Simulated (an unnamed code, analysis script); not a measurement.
# Easy axis and orbital moments of EuI, part 2 of 3

Aim: the energy of EuI against the direction of its moments, and how it hangs on mesh and method.

unnamed code; PBEsol with U = 4.2 eV on Eu f (ortho-atomic projectors), PAW set soft_1 (files made for PBE).

So far, integrated |m| (μB): step 2 (the collinear state) 16.0.

**4. Moments along [001], mesh 8×8×3**

Level of this step: unnamed-code DFT on spinors with self-consistent spin-orbit coupling, moments typed along an axis; PBEsol+U, PAW set soft_1; PAW set soft_1 (unnamed code).

Spin–orbit coupling ties the moments to the lattice. One self-consistent run is made for each direction, alike in all else, and the energies are subtracted.

Input file input.yaml:

```yaml
crystal:
  lattice:
    - [3.974835, 0.0, 0.0]
    - [-1.987418, 3.442308, 0.0]
    - [0.0, 0.0, 10.361731]
  atoms:
    - { symbol: Eu, position: [0.66666667, 0.33333333, 0.85941043], spin: 7.08, spin_axis: [0.0, 0.0, 1.0] }
    - { symbol: Eu, position: [0.33333333, 0.66666667, 0.14058957], spin: 7.08, spin_axis: [0.0, 0.0, 1.0] }
    - { symbol: I, position: [0.66666667, 0.33333333, 0.33186512] }
    - { symbol: I, position: [0.33333333, 0.66666667, 0.66813488] }
kpoints:
  mp_grid: { grid: [8, 8, 3] }
hamiltonian:
  xc: pbesol
  hubbard:
    projectors: ortho-atomic
    sites: [{ species: Eu, l: f, u_eff: 4.2 }]
  noncollinear_xc: locally_collinear
  pseudopotentials: { kind: paw_fr, paw: { folder: soft_1 }, xc_functional: pbe }
scf:
  occupations: { method: fermi_dirac, width: 0.02 }
  max_iter: 120
  convergence: { dr2_threshold: 1.0e-08 }
basis:
  ecutwfc: 420.0
magnetization:
  noncollinear: true
  spin_orbit: true
output:
  hubbard: { sites: [{ species: Eu, l: f }] }
```

The run is started by

```sh
$ dft run input.yaml --threads 1 --pin off --max-ram 2048MiB --backend cpu --events-out ev --progress --plain --runs-dir out
```

Numbers of over 12 decimals in the logs are rounded to 6 here.

Output:

```text
band count auto-derived: 94, from the close of a first SCF at 82 (N_el = 68.0; filled up to band 68; 82 by the electrons, moments and atoms)
[...]
Crystal: 4 atoms, lattice volume = 141.775 Å³
Basis set: ecut = 420 eV, 2807 PW (Γ)
Bands: 82, of which v1, the nominal top of the filled ones, is band 68 counted from 1 (67 counted from 0)
Symmetry: 6 space group operations + 6 with time reversal
[...]
k-points: 25 of 192 (time reversal used)
Projection manifold: j_resolved (fully-relativistic pseudo-atomic orbitals)
[...]
Starting moments: Σ|m| = 14.16 μB on 2 of 4 sites
[...]
SCF iter   1: F=—  HF=-32218.772487 eV  |F-HF|=—  |Δ(HF+E_count)|=         —  Δρ=3.72e-1  dr2=9.11e0  dr2_m=4.49e1  ethr=3.10e-3  |M|=1.59e1 ∫|m|=1.62e1 μB  |m|>n=0.0e0 m-floor=0.0e0 τ_xc=6.2e-32  β_m=1.00  ⟨swp⟩=7.8  Hψ=10793  notcnv=0  defer=18
[...]
spin=Noncollinear: Kerker preconditioning applied to the charge; magnetization (m_x, m_y, m_z) channels mix plain (no charge-response kernel on spin).
SCF iter   2: F=—  HF=-32205.609717 eV  |F-HF|=—  |Δ(HF+E_count)|=    1.32e1  Δρ=4.84e-2  dr2=3.49e0  dr2_m=7.61e-1  ethr=3.10e-3  |M|=1.59e1 ∫|m|=1.61e1 μB  |m|>n=2.7e-3 m-floor=0.0e0 τ_xc=5.0e-19  β_m=1.00  ⟨swp⟩=3.8  Hψ=5115  notcnv=0  defer=175
[...]
SCF iter  11: F=—  HF=-32221.678579 eV  |F-HF|=—  |Δ(HF+E_count)|=   2.64e-2  Δρ=5.97e-4  dr2=3.84e-4  dr2_m=1.18e-5  ethr=9.25e-7  |M|=1.58e1 ∫|m|=1.59e1 μB  |m|>n=0.0e0 m-floor=0.0e0 τ_xc=1.2e-18  β_m=0.30  ⟨swp⟩=2.1  Hψ=3768  notcnv=0  defer=170
[...]
spin-set hold released at iteration 11 (site moments contracting): the magnetisation degrees of freedom join the quasi-Newton model from the next iteration; the mixer history was flushed
SCF iter  12: F=—  HF=-32221.692468 eV  |F-HF|=—  |Δ(HF+E_count)|=   1.39e-2  Δρ=3.18e-4  dr2=1.17e-4  dr2_m=8.44e-6  ethr=5.64e-7  |M|=1.58e1 ∫|m|=1.59e1 μB  |m|>n=0.0e0 m-floor=0.0e0 τ_xc=1.2e-18  β_m=0.65  ⟨swp⟩=2.0  Hψ=3087  notcnv=0  defer=170
[...]
SCF iter  20: F=-32221.707052 eV  HF=-32221.707052 eV  |F-HF|=4.26e-8  |Δ(HF+E_count)|=   7.75e-7  Δρ=1.89e-6  dr2=9.61e-9  dr2_m=3.47e-9  ethr=1.47e-11  |M|=1.58e1 ∫|m|=1.59e1 μB  |m|>n=0.0e0 m-floor=0.0e0 τ_xc=1.3e-18  ⟨swp⟩=29.3  Hψ=18724  notcnv=0
SCF 1, on 82 bands, converged in 20 iterations: F = -32221.707052 eV; the run's SCF on all bands comes behind
[...]
The result of the SCF on 82 bands, without forces or a stress, told ahead of the SCF on all bands, whose result is the run's:
SCF converged after 20 iterations
Stability not checked: this state was not tested for a lower state beside it, because this non-collinear magnet's GGA is evaluated by the locally collinear projection, under which the energy is not smooth in the magnetisation (locally_collinear_gga; see scf.lower_state_search)
Magnetization: |M| = 15.8025 μB,  M = (+0.0000, +0.0000, +15.8025) μB
Absolute magnetization: 15.8702 μB (∫|m|, with the PAW one-centre terms)
  site 0: m = (+0.0000, +0.0000, +7.0299) μB, |m| = 7.0299 μB  (R = 1.25 Å)
  site 1: m = (+0.0000, +0.0000, +7.0299) μB, |m| = 7.0299 μB  (R = 1.25 Å)
  site 2: m = (-0.0000, -0.0000, -0.0023) μB, |m| = 0.0023 μB  (R = 1.25 Å)
  site 3: m = (-0.0000, +0.0000, -0.0023) μB, |m| = 0.0023 μB  (R = 1.25 Å)
Free energy (F): -32221.707052 eV
[...]
Internal energy: -32221.702425 eV  (E = F + TS)
E sigma→0 (E₀):  -32221.704739 eV
Entropy (-TS):   -0.004627 eV (-1.157 meV/atom)
Fermi energy:    9.672734 eV
[...]
--- Hubbard shell moments (per corrected site; Tr N, ν in electrons; μ in μ_B) ---
  shell 0: Tr N=6.9325  μ_S=(-0.0000, +0.0000, +6.8746)  μ_L=(+0.0000, -0.0000, -0.0059)  μ=(-0.0000, +0.0000, +6.8688)  ν=0.1908 along (-0.000, +0.000, +1.000)
[...]
--- Band table (eV; the first three rows and the last of 25) ---
  k-point 0: bands = [... 64 lower, 8.5218, 8.5803, 8.5905, 9.2597, 10.0414, 11.0282, 11.2779, 11.3187, ... 10 higher]
  k-point 1: bands = [... 64 lower, 8.6049, 8.6095, 8.7487, 9.5943, 9.6511, 10.6440, 11.2955, 11.3301, ... 10 higher]
  k-point 2: bands = [... 64 lower, 8.5102, 8.5429, 8.5700, 9.5333, 10.0191, 10.8534, 11.0219, 11.0898, ... 10 higher]
  k-point 24: bands = [... 64 lower, 8.4615, 8.4712, 8.8481, 9.4754, 9.6243, 10.7307, 11.0960, 11.1819, ... 10 higher]
Bands: 94, of which v1, the nominal top of the filled ones, is band 68 counted from 1 (67 counted from 0)
Projection manifold: j_resolved (fully-relativistic pseudo-atomic orbitals)
[...]
SCF iter   1: F=—  HF=-32221.706980 eV  |F-HF|=—  |Δ(HF+E_count)|=         —  Δρ=2.55e-6  dr2=1.32e-8  dr2_m=4.56e-9  ethr=1.70e-7  |M|=1.58e1 ∫|m|=1.59e1 μB  |m|>n=0.0e0 m-floor=0.0e0 τ_xc=1.3e-18  β_m=0.30  ⟨swp⟩=10.4  Hψ=24234  notcnv=0  defer=47
eigensolver tolerance schedule: the retry pair's looser diagonalisation over-reported the residual by 8784.44 of it (diagonalisation noise at 0.93 of the residual, at the tolerance the schedule requests for it); recorded, not acted on — ethr = c·dr2/N_el stays at c = 1.0e-1
[...]
SCF iter   2: F=—  HF=-32221.707053 eV  |F-HF|=—  |Δ(HF+E_count)|=   7.21e-5  Δρ=1.11e-6  dr2=8.68e-9  dr2_m=1.02e-9  ethr=1.47e-11  |M|=1.58e1 ∫|m|=1.59e1 μB  |m|>n=0.0e0 m-floor=0.0e0 τ_xc=1.3e-18  β_m=0.33  ⟨swp⟩=15.7  Hψ=18044  notcnv=0
[...]
SCF iter   4: F=-32221.707052 eV  HF=-32221.707052 eV  |F-HF|=6.82e-8  |Δ(HF+E_count)|=   3.39e-8  Δρ=6.15e-7  dr2=4.70e-9  dr2_m=2.53e-10  ethr=1.09e-11  |M|=1.58e1 ∫|m|=1.59e1 μB  |m|>n=0.0e0 m-floor=0.0e0 τ_xc=1.3e-18  ⟨swp⟩=2.8  Hψ=6965  notcnv=0
SCF 2 converged in 4 iterations: F = -32221.707052 eV  dr2 = 4.70e-9
SCF converged after 24 iterations (20 of them on 82 bands)
[...]
an eigenvalue changed by more than its tolerance at an iteration that met the thresholds in force, so the SCF went on 1 time: the last check found none over its tolerance
Magnetization: |M| = 15.8025 μB,  M = (+0.0000, +0.0000, +15.8025) μB
Absolute magnetization: 15.8702 μB (∫|m|, with the PAW one-centre terms)
  site 0: m = (+0.0000, -0.0000, +7.0299) μB, |m| = 7.0299 μB  (R = 1.25 Å)
  site 1: m = (+0.0000, +0.0000, +7.0299) μB, |m| = 7.0299 μB  (R = 1.25 Å)
  site 2: m = (-0.0000, -0.0000, -0.0023) μB, |m| = 0.0023 μB  (R = 1.25 Å)
  site 3: m = (-0.0000, +0.0000, -0.0023) μB, |m| = 0.0023 μB  (R = 1.25 Å)
Free energy (F): -32221.707052 eV
[...]
Internal energy: -32221.702425 eV  (E = F + TS)
E sigma→0 (E₀):  -32221.704739 eV
Entropy (-TS):   -0.004627 eV (-1.157 meV/atom)
Fermi energy:    9.672747 eV
[...]
--- Hubbard shell moments (per corrected site; Tr N, ν in electrons; μ in μ_B) ---
[...]
--- Band table (eV; the first three rows and the last of 25) ---
  k-point 0: bands = [... 64 lower, 8.5218, 8.5803, 8.5905, 9.2597, 10.0414, 11.0282, 11.2779, 11.3188, ... 22 higher]
  k-point 1: bands = [... 64 lower, 8.6049, 8.6095, 8.7487, 9.5943, 9.6511, 10.6440, 11.2955, 11.3301, ... 22 higher]
  k-point 2: bands = [... 64 lower, 8.5102, 8.5430, 8.5700, 9.5333, 10.0191, 10.8534, 11.0219, 11.0898, ... 22 higher]
  k-point 24: bands = [... 64 lower, 8.4615, 8.4712, 8.8481, 9.4755, 9.6243, 10.7307, 11.0960, 11.1819, ... 22 higher]
Occupation matrices written to <dir>
--- Occupation matrices: 2 shells (run DFT+U table (ortho-atomic); ε = 4.05e-4) ---
  Eu0 f_4F: site group C3v (3m)
  Eu0 f_4F spinor Tr n = 6.9325  λ = 0.000 0.001 0.001 0.001 0.002 0.003 0.003 0.984 0.985 0.986 0.990 0.992 0.993 0.993  [y(3x2-y2) 0.51 E1/2(1.00) | 3× x(x2-3y2) 0.33 E1/2(0.67) | z3 0.50 E1/2(1.00) | 2× z(x2-y2) 0.36 E1/2(0.50) | y(3x2-y2) 0.50 E1/2(1.00) | z(x2-y2) 0.36 E1/2(1.00) | xz2 0.30 E3/2(1.00) | z3 0.54 E1/2(1.00) | 3× x(x2-3y2) 0.21 E1/2(0.67)]
  Eu1 f_4F: site group C3v (3m)
[...]
Tr n, λ and their labels are of the run-group-symmetrised matrices; stabiliser: 12 of 24 elements of G0×{1,Θ} (closed), max defect 7.4e-15 at τ = 8.6e-5
```

Elapsed: 6.8 min, on 1 thread of Arm Neoverse V1, shared host; peak memory 1.3 GiB.

It ends ferromagnetic, with 7.03 μB on the largest site. The orbital moment of Eu no. 1 has a size of 0.0059 μB.

Orbital moment of the d or f shell by atom:

| atom | x (μB) | y (μB) | z (μB) | size |
| --- | --- | --- | --- | --- |
| Eu1 | 0.0000 | 0.0000 | -0.0059 | 0.0059 |
| Eu2 | 0.0000 | 0.0000 | -0.0059 | 0.0059 |

**5. Moments along [100], mesh 8×8×3**

input.yaml, the sections that differ from step 4:

```yaml
crystal:
  lattice:
    - [3.974835, 0.0, 0.0]
    - [-1.987418, 3.442308, 0.0]
    - [0.0, 0.0, 10.361731]
  atoms:
    - { symbol: Eu, position: [0.66666667, 0.33333333, 0.85941043], spin: 7.08, spin_axis: [1.0, 0.0, 0.0] }
    - { symbol: Eu, position: [0.33333333, 0.66666667, 0.14058957], spin: 7.08, spin_axis: [1.0, 0.0, 0.0] }
    - { symbol: I, position: [0.66666667, 0.33333333, 0.33186512] }
    - { symbol: I, position: [0.33333333, 0.66666667, 0.66813488] }
# kpoints, hamiltonian, scf, basis, magnetization, output: as in step 4
```

The run is started by

```sh
$ dft run input.yaml --threads 2 --pin off --max-ram 4096MiB --backend cpu --events-out ev --progress --plain --runs-dir out
```

Output:

```text
[...]
Crystal: 4 atoms, lattice volume = 141.775 Å³
Basis set: ecut = 420 eV, 2807 PW (Γ)
Bands: 82, of which v1, the nominal top of the filled ones, is band 68 counted from 1 (67 counted from 0)
Symmetry: 2 space group operations
k-points: 98 of 192
Projection manifold: j_resolved (fully-relativistic pseudo-atomic orbitals)
[...]
k-point 2: bands = [... 64 lower, 8.5423, 8.5845, 8.6156, 9.5459, 10.0117, 10.8487, 11.0498, 11.0753, ... 22 higher]
  k-point 97: bands = [... 64 lower, 8.5000, 8.5415, 8.8685, 9.0813, 9.3874, 10.3638, 10.6305, 10.8125, ... 22 higher]
Occupation matrices written to <dir>
--- Occupation matrices: 2 shells (run DFT+U table (ortho-atomic); ε = 2.58e-4) ---
  Eu0 f_4F: site group C3v (3m)
[...]
Eu1 f_4F: site group C3v (3m)
[...]
[key lines of the parts left out:]
SCF converged after 24 iterations (20 of them on 82 bands)
Magnetization: |M| = 15.8130 μB,  M = (+15.8130, +0.0000, -0.0000) μB
Free energy (F): -32221.706570 eV
Fermi energy:    9.674452 eV
```

Wall time 13 min (2 threads); peak memory 3.2 GiB; 26 min of CPU time.

It ends ferromagnetic, with 7.03 μB on the largest site, 0.483 meV from the first direction. The orbital moment of Eu no. 1 has a size of 0.0094 μB.

**6. Moments along [120], mesh 8×8×3**

input.yaml, the sections that differ from step 5:

```yaml
crystal:
  lattice:
    - [3.974835, 0.0, 0.0]
    - [-1.987418, 3.442308, 0.0]
    - [0.0, 0.0, 10.361731]
  atoms:
    - { symbol: Eu, position: [0.66666667, 0.33333333, 0.85941043], spin: 7.08, spin_axis: [0.0, 1.0, 0.0] }
    - { symbol: Eu, position: [0.33333333, 0.66666667, 0.14058957], spin: 7.08, spin_axis: [0.0, 1.0, 0.0] }
    - { symbol: I, position: [0.66666667, 0.33333333, 0.33186512] }
    - { symbol: I, position: [0.33333333, 0.66666667, 0.66813488] }
# kpoints, hamiltonian, scf, basis, magnetization, output: as in step 5
```

Output:

```text
[...]
Crystal: 4 atoms, lattice volume = 141.775 Å³
Basis set: ecut = 420 eV, 2807 PW (Γ)
Bands: 82, of which v1, the nominal top of the filled ones, is band 68 counted from 1 (67 counted from 0)
Symmetry: 2 space group operations
k-points: 98 of 192
Projection manifold: j_resolved (fully-relativistic pseudo-atomic orbitals)
[...]
k-point 2: bands = [... 64 lower, 8.5066, 8.5781, 8.6603, 9.5371, 10.0184, 10.8527, 11.0236, 11.0920, ... 22 higher]
  k-point 97: bands = [... 64 lower, 8.4708, 8.5083, 8.8772, 9.0867, 9.3877, 10.3642, 10.6329, 10.8105, ... 22 higher]
Occupation matrices written to <dir>
--- Occupation matrices: 2 shells (run DFT+U table (ortho-atomic); ε = 5.36e-4) ---
  Eu0 f_4F: site group C3v (3m)
[...]
Eu1 f_4F: site group C3v (3m)
[...]
[key lines of the parts left out:]
SCF converged after 24 iterations (20 of them on 82 bands)
Magnetization: |M| = 15.8128 μB,  M = (+0.0000, +15.8128, -0.0002) μB
Free energy (F): -32221.706569 eV
Fermi energy:    9.674359 eV
```

Wall time 13 min (2 threads); peak memory 3.2 GiB; 26 min of CPU time.

It ends ferromagnetic, with 7.03 μB on the largest site, 0.484 meV from the first direction. The orbital moment of Eu no. 1 has a size of 0.0094 μB.

**7. Moments 45 degrees from [001], mesh 8×8×3**

input.yaml, the sections that differ from step 6:

```yaml
crystal:
  lattice:
    - [3.974835, 0.0, 0.0]
    - [-1.987418, 3.442308, 0.0]
    - [0.0, 0.0, 10.361731]
  atoms:
    - { symbol: Eu, position: [0.66666667, 0.33333333, 0.85941043], spin: 7.08, spin_axis: [0.707107, 0.0, 0.707107] }
    - { symbol: Eu, position: [0.33333333, 0.66666667, 0.14058957], spin: 7.08, spin_axis: [0.707107, 0.0, 0.707107] }
    - { symbol: I, position: [0.66666667, 0.33333333, 0.33186512] }
    - { symbol: I, position: [0.33333333, 0.66666667, 0.66813488] }
# kpoints, hamiltonian, scf, basis, magnetization, output: as in step 6
```

Output:

```text
band count auto-derived: 94, from the close of a first SCF at 82 (N_el = 68.0; filled up to band 68; 82 by the electrons, moments and atoms)
Engine: dft, aarch64-unknown-linux-gnu
Pseudopotentials: kind: paw_fr
Pseudopotential: Eu, paw, valence charge 17, recommended cutoff 420 eV (normal), soft_1/Eu.paw
Pseudopotential: I, paw, valence charge 17, recommended cutoff 420 eV (normal), soft_1/I.paw
Functional definition: PBEsol
  exchange = pbesol_x
  correlation = pbesol_c
Crystal: 4 atoms, lattice volume = 141.775 Å³
Basis set: ecut = 420 eV, 2807 PW (Γ)
[...]
SCF iter  39: F=—  HF=-32221.706865 eV  |F-HF|=—  |Δ(HF+E_count)|=   9.80e-6  Δρ=1.68e-5  dr2=2.23e-9  dr2_m=1.54e-7  ethr=1.00e-12  |M|=1.58e1 ∫|m|=1.59e1 μB  |m|>n=0.0e0 m-floor=0.0e0 τ_xc=8.1e-17  β_m=1.00  ⟨swp⟩=23.4  Hψ=78303  notcnv=0
SCF iter  40: F=—  HF=-32221.706868 eV  |F-HF|=—  |Δ(HF+E_count)|=   2.82e-6  Δρ=7.82e-6  dr2=3.29e-10  dr2_m=4.95e-8  ethr=1.00e-12  |M|=1.58e1 ∫|m|=1.59e1 μB  |m|>n=0.0e0 m-floor=0.0e0 τ_xc=8.2e-17  β_m=1.00  ⟨swp⟩=19.5  Hψ=62449  notcnv=0
```

Run time: 27 min. Hardware: 2 threads; peak memory 3.1 GiB.

The run was cut off at the time left to it in the session, and no result is taken from it.

**8. Moments along [001], mesh 11×11×4**

The anisotropy is a small difference of large sums over k, so the mesh is changed to 11×11×4.

input.yaml, the sections that differ from step 7:

```yaml
crystal:
  lattice:
    - [3.974835, 0.0, 0.0]
    - [-1.987418, 3.442308, 0.0]
    - [0.0, 0.0, 10.361731]
  atoms:
    - { symbol: Eu, position: [0.66666667, 0.33333333, 0.85941043], spin: 7.08, spin_axis: [0.0, 0.0, 1.0] }
    - { symbol: Eu, position: [0.33333333, 0.66666667, 0.14058957], spin: 7.08, spin_axis: [0.0, 0.0, 1.0] }
    - { symbol: I, position: [0.66666667, 0.33333333, 0.33186512] }
    - { symbol: I, position: [0.33333333, 0.66666667, 0.66813488] }
kpoints:
  mp_grid: { grid: [11, 11, 4] }
# hamiltonian, scf, basis, magnetization, output: as in step 7
```

Output:

```text
[...]
Crystal: 4 atoms, lattice volume = 141.775 Å³
Basis set: ecut = 420 eV, 2807 PW (Γ)
Bands: 82, of which v1, the nominal top of the filled ones, is band 68 counted from 1 (67 counted from 0)
Symmetry: 6 space group operations + 6 with time reversal
[...]
k-points: 58 of 484 (time reversal used)
Projection manifold: j_resolved (fully-relativistic pseudo-atomic orbitals)
[...]
k-point 2: bands = [... 64 lower, 8.6092, 8.6177, 8.9597, 9.3361, 9.8584, 10.4212, 11.3049, 11.3370, ... 22 higher]
  k-point 57: bands = [... 64 lower, 8.4627, 8.4713, 8.8497, 9.4790, 9.6146, 10.7287, 11.1232, 11.1974, ... 22 higher]
Occupation matrices written to <dir>
--- Occupation matrices: 2 shells (run DFT+U table (ortho-atomic); ε = 3.26e-4) ---
  Eu0 f_4F: site group C3v (3m)
[...]
Eu1 f_4F: site group C3v (3m)
[...]
[key lines of the parts left out:]
SCF converged after 24 iterations (20 of them on 82 bands)
Magnetization: |M| = 15.7832 μB,  M = (+0.0000, +0.0000, +15.7832) μB
Free energy (F): -32221.707970 eV
Fermi energy:    9.667976 eV
```

The job ended after 7.6 min (2 threads; peak memory 2.2 GiB; 15 min of CPU time).

It ends ferromagnetic, with 7.03 μB on the largest site. The orbital moment of Eu no. 1 has a size of 0.0057 μB.

**9. Moments 45 degrees from [001], mesh 11×11×4**

input.yaml, the sections that differ from step 8:

```yaml
crystal:
  lattice:
    - [3.974835, 0.0, 0.0]
    - [-1.987418, 3.442308, 0.0]
    - [0.0, 0.0, 10.361731]
  atoms:
    - { symbol: Eu, position: [0.66666667, 0.33333333, 0.85941043], spin: 7.08, spin_axis: [0.707107, 0.0, 0.707107] }
    - { symbol: Eu, position: [0.33333333, 0.66666667, 0.14058957], spin: 7.08, spin_axis: [0.707107, 0.0, 0.707107] }
    - { symbol: I, position: [0.66666667, 0.33333333, 0.33186512] }
    - { symbol: I, position: [0.33333333, 0.66666667, 0.66813488] }
# kpoints, hamiltonian, scf, basis, magnetization, output: as in step 8
```

The run is started by

```sh
$ dft run input.yaml --threads 4 --pin off --max-ram 8192MiB --backend cpu --events-out ev --progress --plain --runs-dir out
```

Output:

```text
band count auto-derived: 94, from the close of a first SCF at 82 (N_el = 68.0; filled up to band 68; 82 by the electrons, moments and atoms)
Engine: dft, aarch64-unknown-linux-gnu
Pseudopotentials: kind: paw_fr
Pseudopotential: Eu, paw, valence charge 17, recommended cutoff 420 eV (normal), soft_1/Eu.paw
Pseudopotential: I, paw, valence charge 17, recommended cutoff 420 eV (normal), soft_1/I.paw
Functional definition: PBEsol
  exchange = pbesol_x
  correlation = pbesol_c
Crystal: 4 atoms, lattice volume = 141.775 Å³
Basis set: ecut = 420 eV, 2807 PW (Γ)
[...]
SCF iter  18: F=—  HF=-32221.707814 eV  |F-HF|=—  |Δ(HF+E_count)|=   1.69e-6  Δρ=5.89e-6  dr2=7.23e-8  dr2_m=2.59e-8  ethr=1.45e-9  |M|=1.58e1 ∫|m|=1.59e1 μB  |m|>n=0.0e0 m-floor=0.0e0 τ_xc=8.4e-17  β_m=0.97  ⟨swp⟩=4.7  Hψ=55341  notcnv=0  defer=1605
SCF iter  19: F=—  HF=-32221.707814 eV  |F-HF|=—  |Δ(HF+E_count)|=   4.73e-7  Δρ=3.93e-6  dr2=2.88e-8  dr2_m=1.17e-8  ethr=1.06e-10  |M|=1.58e1 ∫|m|=1.59e1 μB  |m|>n=0.0e0 m-floor=0.0e0 τ_xc=8.4e-17  β_m=0.98  ⟨swp⟩=5.2  Hψ=56610  notcnv=0  defer=1605
Error: SIGTERM received: cancelled by the caller after 19 completed SCF iterations
```

Wall time 7.8 min (4 threads); peak memory 6.4 GiB.

The run was cut off at the time left to it in the session, and no result is taken from it.

(Continued in part 3 of 3.)

[Logs and program files are shortened in this print: banners, set-up blocks, solver, clock and traceback lines can be left out without a mark of their own.]

[Logs are printed without paths, hosts, clocks, repeated set-up lines and the standing remarks that a program may print on its own settings, such as how far it seeks lower states.]

[Hosts, paths, dates, database ids (printed as entryN), source tags and the programs' standing remarks are cut or masked in the printed files.]
